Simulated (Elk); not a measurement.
**Collinear magnetic orders of TiClO with Elk**

Wanted: the moments of TiClO and the energy of each order that was tried.

Main program and level: Elk 11.2.3 (patched build); PBE with U = 3.00 eV on Ti d; all-electron APW+lo, Dirac cores, scalar-relativistic bands.

Report form: the programs' logs are mostly left out.

The database entry behind the starting cell differs from later determinations by our own check (old inner coordinates), so it need not match the best structure at ambient conditions.

## (1) The structure

The structure is orthorhombic, space group Pmmn (No. 59). The conventional cell has a = 3.380 Å, b = 3.790 Å, c = 8.030 Å, α = 90.00°, β = 90.00°, γ = 90.00°. Ti has 4 O at 1.95 to 2.26 Å and 2 Cl at 2.32 Å nearest. Cl has 2 Ti at 2.32 Å nearest. Nearest to O lie 4 Ti at 1.95 to 2.26 Å. Farther neighbours and most contacts between anions are not listed.

## (2) Run 1 (ferro ++)

Parallel moments need no larger cell; this start tests for a ferromagnetic state only. A Hubbard U of customary size acts on the open shell; it was not fitted to this crystal.

Moments are seeded by fields in the spheres (the last three columns under atoms), set against the wanted direction and reduced each loop.

elk.in

```
tasks
  0

xctype
  20

rgkmax
  7.0

nempty
  8

swidth
  0.003675

reducebf
  0.6

epsengy
  1e-05

maxscl
  100

lmaxi
  3

spinpol
  .true.

sppath
  './'

avec
  6.38727430124 0.00000000000 0.00000000000
  0.00000000000 7.16206201233 0.00000000000
  0.00000000000 0.00000000000 15.17450078074

atoms
  3
  'Ti.in'
  2
  0.0000000000 0.5000000000 0.1220000000   0.000000 0.000000 -0.100000
  0.5000000000 0.0000000000 0.8780000000   0.000000 0.000000 -0.100000
  'Cl.in'
  2
  0.5000000000 0.5000000000 0.3200000000   0.000000 0.000000 0.000000
  0.0000000000 0.0000000000 0.6800000000   0.000000 0.000000 0.000000
  'O.in'
  2
  0.5000000000 0.5000000000 0.9350000000   0.000000 0.000000 0.000000
  0.0000000000 0.0000000000 0.0650000000   0.000000 0.000000 0.000000

ngridk
  8 6 4

dft+u
  1 1
  1 2 0.110248 0.000000
```

Run with:

```console
OMP_NUM_THREADS=4 elk
```

The job ended after 8.1 min (4 threads of Arm Neoverse V1, shared host; peak memory 0.51 GiB; 32 min of CPU time).

Spin moment in the muffin-tin sphere by atom:

```tsv
atom	spin moment in the muffin-tin sphere (μB)
Ti1	0.820
Ti2	0.820
Cl3	0.014
Cl4	0.014
O5	-0.014
O6	-0.014
```

This step gave:

| Item | Value |
| --- | --- |
| density of states at the Fermi level | 0.01969 states/eV/cell |
| moment between the spheres | 0.3596 μB |
| magnetization | 2.000 μB |
| final state | ferromagnetic |

After 22 cycles the largest moment stands at 0.820 μB.

## (3) Order 2, typed as antiferro +-

Another pattern of signs weighs the neighbour shells otherwise.

Changes to elk.in since step 2:

```diff
@@ -43,3 +43,3 @@
   0.0000000000 0.5000000000 0.1220000000   0.000000 0.000000 -0.100000
-  0.5000000000 0.0000000000 0.8780000000   0.000000 0.000000 -0.100000
+  0.5000000000 0.0000000000 0.8780000000   0.000000 0.000000 0.100000
   'Cl.in'
```

Run with:

```console
OMP_NUM_THREADS=4 elk
```

Wall time 8.8 min (4 threads); peak memory 0.52 GiB.

Spin moment in the muffin-tin sphere by atom:

```tsv
atom	spin moment in the muffin-tin sphere (μB)
Ti1	0.814
Ti2	-0.814
Cl3	0.014
Cl4	-0.014
O5	0.030
O6	-0.030
```

This step gave:

```
density of states at the Fermi level : 0.01241 states/eV/cell
moment between the spheres           : 0 μB
magnetization                        : 0 μB
final state                          : antiferromagnetic
```

It lies 1.08 meV a seeded atom under the first start, and its largest moment is 0.814 μB against 0.820 μB.

## (4) Run 3 (no spin polarisation)

A run without seeds gives the energy of the state without moments.

Changes to elk.in since step 3:

```diff
@@ -15,5 +15,2 @@
 
-reducebf
-  0.6
-
 epsengy
@@ -26,5 +23,2 @@
   3
-
-spinpol
-  .true.
 
@@ -42,4 +36,4 @@
   2
-  0.0000000000 0.5000000000 0.1220000000   0.000000 0.000000 -0.100000
-  0.5000000000 0.0000000000 0.8780000000   0.000000 0.000000 0.100000
+  0.0000000000 0.5000000000 0.1220000000   0.000000 0.000000 0.000000
+  0.5000000000 0.0000000000 0.8780000000   0.000000 0.000000 0.000000
   'Cl.in'
```

Run with:

```console
OMP_NUM_THREADS=4 elk
```

The job ended after 3.3 min (4 threads; peak memory 0.35 GiB).

Numbers from this step:

* density of states at the Fermi level: 3.872 states/eV/cell
* final state: non-magnetic (no spin polarisation)

It lies 459 meV a seeded atom over the first start.

## (5) Ranking

These are free energies at a smearing of 0.1 eV, so its entropy term is in the differences. They are divided by the number of seeded atoms, so that cells of unlike size compare.

Orders:

```tsv
start	final state	typed order kept	energy over the lowest (meV a seeded atom)	largest sphere moment (μB)	net moment (μB a primitive cell)	DOS at the Fermi level (states/eV a primitive cell)	mesh matched	CPU time (s)
ferro ++	ferromagnetic	yes	1.085	0.8196	2	0.01969	yes	1921
antiferro +-	antiferromagnetic	yes	0	0.8138	0	0.01241	yes	2079
no spin polarisation	non-magnetic	-	460	0	0	3.872	yes	788.2
```

## (6) Outcome

```json
{
 "lowest state found": "antiferromagnetic (typed antiferro +-)",
 "largest site moment": "0.814 μB",
 "next state": "ferromagnetic, 1.08 meV a seeded atom higher",
 "run without spin seeds, over the lowest": "460 meV a seeded atom"
}
```

In words: The lowest state found is antiferromagnetic, reached from the start antiferro +-, with moments up to 0.814 μB. The two lowest states lie so close that the mesh, the functional or spin–orbit coupling could swap them. Under a U a spinless open shell is left with part-filled orbitals, which the U penalises, so its energy is no clean measure of what the moments gain. Only 3 starts are shown; other collinear patterns, canted and longer-period orders are not. With a GGA and lmaxo under 10 this build's totals carry angular errors that reach some ten meV an atom in oxides, so smaller differences are in doubt. Under a U a part-filled d shell can order its orbitals; no such lower state was searched for, and the cell's symmetry can forbid it.

[Logs and program files are shortened in this print: banners, set-up blocks, solver, clock and traceback lines can be left out without a mark of their own.]

[Logs are printed without paths, hosts, clocks, repeated set-up lines and the standing remarks that a program may print on its own settings, such as how far it seeks lower states.]

[Hosts, paths, dates, database ids (printed as entryN), source tags and the programs' standing remarks are cut or masked in the printed files.]

[Where a cell is said to come from a database of computed structures, the database is the Materials Project.]
